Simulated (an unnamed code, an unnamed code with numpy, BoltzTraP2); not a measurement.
# Band extrema and thermoelectric coefficients of TaCuN2, part 3 of 3

How do electrons and holes move in TaCuN2? Find the band edges, their curvature and the transport coefficients against doping.

unnamed code; DFT PBEsol, scalar-relativistic, plane waves, PAW.

So far. Step 9 (Effective masses): The refined gap is 0.374 eV, 32 meV under the value on the ground-state mesh, which misses an extremum. Spin–orbit coupling is left out, and with these heavy atoms it can move the edges and change the masses. Step 10 (Boltzmann transport at constant relaxation time): The thermal density-of-states mass of electrons, 1.5 mₑ, differs from 0.96 mₑ from the curvature and the valley count: further valleys within a few kT add their states.

## (11) BoltzTraP2

A public code on the same bands checks the own sums.

This step: DFT PBEsol, scalar-relativistic, plane waves, PAW; rigid bands, constant relaxation time (BoltzTraP2 26.3.1).

Run with:

```bash
$ btp2 -vv -n 2 interpolate -m 10 -e -0.1 -E 0.1 boltztrap.boltztrap
$ btp2 -vv -n 2 integrate interpolation.bt2 200:900:200
```

It took 16 s on 2 threads of Intel Xeon Platinum 8259CL at 2.50GHz (Skylake/Cascade Lake), shared host; peak memory 1.2 GiB; 22 s of CPU time.

Resolved: 1.6 or more steps of the interpolation mesh to the thermal or Fermi wavevector, and some 400 points in the thermal shell; interpolated between the rows of .condtens and .halltens to the stated doping; y agrees with x. Transport, by row, the first 40 of 48 rows:

```csv
T (K),"doping (cm^-3, + holes)",mu - E_VBM (eV),S x (uV/K),S z (uV/K),sigma/tau x (1/(Ω m s)),sigma/tau z (1/(Ω m s)),kappa_e/tau x (W/(m K s)),kappa_e/tau z (W/(m K s)),"R_H xyz, B along z (cm³/C)",resolved by the mesh
200,-1.00e21,0.5582,-35.4,-31.6,6.68e19,4.98e19,3.21e14,2.35e14,-0.00588,yes
200,-3.00e20,0.4585,-84.3,-83.6,2.30e19,1.75e19,9.44e13,7.14e13,-0.0199,no
200,-1.00e20,0.4161,-157.2,-154.7,8.07e18,6.24e18,3.10e13,2.41e13,-0.0605,no
200,-3.00e19,0.3859,-242.6,-239,2.49e18,1.96e18,1.01e13,7.83e12,-0.206,no
200,-1.00e19,0.3637,-327.1,-323.9,8.42e17,6.63e17,3.54e12,2.73e12,-0.623,no
200,-1.00e18,0.3222,-519.2,-516,8.48e16,6.69e16,3.64e11,2.83e11,-6.27,no
200,1.00e18,0.03,367.7,369,9.62e16,4.86e16,3.57e11,1.80e11,6.77,no
200,1.00e19,-0.0184,182.6,181.7,9.32e17,4.76e17,3.78e12,1.90e12,0.682,no
200,3.00e19,-0.0551,111.4,111.4,2.79e18,1.38e18,1.10e13,6.08e12,0.22,no
200,1.00e20,-0.1275,59.2,55.1,8.50e18,4.49e18,3.76e13,2.11e13,0.0656,no
200,3.00e20,-0.2509,19.6,30.7,2.13e19,1.25e19,1.08e14,6.15e13,0.0222,yes
200,1.00e21,-0.4108,40.2,68.8,5.07e19,4.46e19,2.68e14,2.33e14,0.00604,yes
400,-1.00e21,0.5541,-66.5,-63.5,6.61e19,4.86e19,5.64e14,4.11e14,-0.00581,yes
400,-3.00e20,0.4472,-142.1,-139.5,2.20e19,1.66e19,1.61e14,1.19e14,-0.0198,yes
400,-1.00e20,0.3904,-227.4,-224.7,7.61e18,5.82e18,5.22e13,3.92e13,-0.0601,yes
400,-3.00e19,0.3421,-326.6,-323.6,2.32e18,1.78e18,1.57e13,1.19e13,-0.202,yes
400,-1.00e19,0.3022,-419.2,-416.3,7.78e17,5.98e17,5.44e12,4.06e12,-0.606,yes
400,-1.00e18,0.2228,-572.4,-583.1,8.26e16,6.29e16,2.41e12,1.38e12,-5.32,yes
400,1.00e18,0.0973,425.4,414.8,9.51e16,4.94e16,2.27e12,1.59e12,6.14,yes
400,1.00e19,0.0129,264.8,269.6,8.96e17,4.61e17,6.74e12,3.77e12,0.67,yes
400,3.00e19,-0.0376,178.9,185.2,2.63e18,1.37e18,2.03e13,1.13e13,0.222,no
400,1.00e20,-0.1189,101,108.5,8.18e18,4.43e18,6.98e13,4.06e13,0.0664,yes
400,3.00e20,-0.243,57.5,74.1,2.11e19,1.26e19,2.10e14,1.47e14,0.0217,yes
400,1.00e21,-0.3904,68.5,107,4.86e19,4.28e19,5.40e14,4.71e14,0.00618,yes
600,-1.00e21,0.5462,-95.2,-91.2,6.41e19,4.69e19,7.58e14,5.41e14,-0.00581,yes
600,-3.00e20,0.4273,-181.2,-177.6,2.10e19,1.58e19,2.17e14,1.58e14,-0.0198,yes
600,-1.00e20,0.3542,-270.1,-266.7,7.22e18,5.44e18,7.29e13,5.29e13,-0.0597,yes
600,-3.00e19,0.2864,-366.4,-364.4,2.21e18,1.67e18,2.89e13,1.98e13,-0.196,yes
600,-1.00e19,0.2298,-418.1,-427.1,7.95e17,5.94e17,2.93e13,1.75e13,-0.499,yes
600,-1.00e18,0.1581,-148.4,-227.3,3.26e17,2.17e17,5.61e13,3.50e13,-0.0807,no
600,1.00e18,0.1313,70.2,-7.6,3.37e17,2.06e17,5.44e13,3.67e13,0.655,no
600,1.00e19,0.0562,285,285.7,8.96e17,4.86e17,2.83e13,2.06e13,0.597,yes
600,3.00e19,-0.0085,227.5,241.5,2.48e18,1.35e18,3.56e13,2.46e13,0.222,yes
600,1.00e20,-0.1011,146,165.9,7.72e18,4.36e18,1.05e14,7.49e13,0.0672,yes
600,3.00e20,-0.221,98.3,132.9,1.97e19,1.25e19,3.16e14,2.56e14,0.0224,yes
600,1.00e21,-0.3614,95,136,4.54e19,4.00e19,7.65e14,6.39e14,0.00664,yes
800,-1.00e21,0.5337,-120,-114.6,6.18e19,4.48e19,9.25e14,6.39e14,-0.00581,yes
800,-3.00e20,0.4006,-210.3,-205.7,2.01e19,1.49e19,2.77e14,1.94e14,-0.0197,yes
800,-1.00e20,0.3108,-295.1,-291.8,6.95e18,5.17e18,1.21e14,8.24e13,-0.0578,yes
800,-3.00e19,0.2271,-337.1,-344.8,2.38e18,1.75e18,1.29e14,8.24e13,-0.146,yes
```

Where its mesh resolves the carriers it lies within 1 µV/K of the own sums, in the mean over directions.

## (12) Summary of results

| Quantity | Value |
| --- | --- |
| gap | 0.374 eV, indirect |
| valence-band maximum | T |
| conduction-band minimum | L |
| electron masses (mₑ) | 0.145, 0.311, 2.16 |
| electron valleys | 3 |
| hole masses along [100], from the top branch down (mₑ) | 0.329, 0.209 |
| hole masses along [001], from the top branch down (mₑ) | 0.57, 0.57 |
| Seebeck coefficient at 300 K, n-type 1e19 cm⁻³ (x, y, z) | -385, -385, -382 µV/K |
| Seebeck coefficient at 300 K, p-type 1e19 cm⁻³ (x, y, z) | 230, 230, 234 µV/K |

What this shows: TaCuN2 has an indirect gap of 0.37 eV at this level, from T to L, with conductivity masses of 0.28 mₑ (from the curvature) for electrons and 0.36 mₑ (thermal average) for holes. The thermal electron mass at 300 K is 0.38 mₑ, far from the curvature value, so the band is not a simple parabola over kT or further valleys take part. The conduction valley is strongly anisotropic: its heaviest mass is 15 times its lightest. A second conduction valley lies only 0.016 eV higher, about kT at 300 K or less and within the error of the functional, so it shares the electrons and the place of the minimum is not settled. The valence top is 2-fold degenerate, so holes have several branches whose masses depend on direction. At 1e20 cm⁻³ and 300 K the power factor over τ is larger for electrons, by a factor of 6.4; equal relaxation times are assumed, which favours heavy bands. At low doping and high temperature, carriers excited across this gap cut the Seebeck coefficient and raise the Lorenz number. BoltzTraP2 and the finer own interpolation differ by 0 µV/K in the median over 10 shared points, 1 at most. Semilocal functionals usually give gaps that are too small, and light masses that are too light along with them. Spin–orbit coupling is left out, which can shift and split bands of the heavier elements.

[Launcher and loader lines and one remark on files are left out of these logs.]

[Logs are printed without paths, hosts, clocks, repeated set-up lines and the standing remarks that a program may print on its own settings, such as how far it seeks lower states.]

[Hosts, paths, dates, database ids (printed as entryN), source tags and the programs' standing remarks are cut or masked in the printed files.]
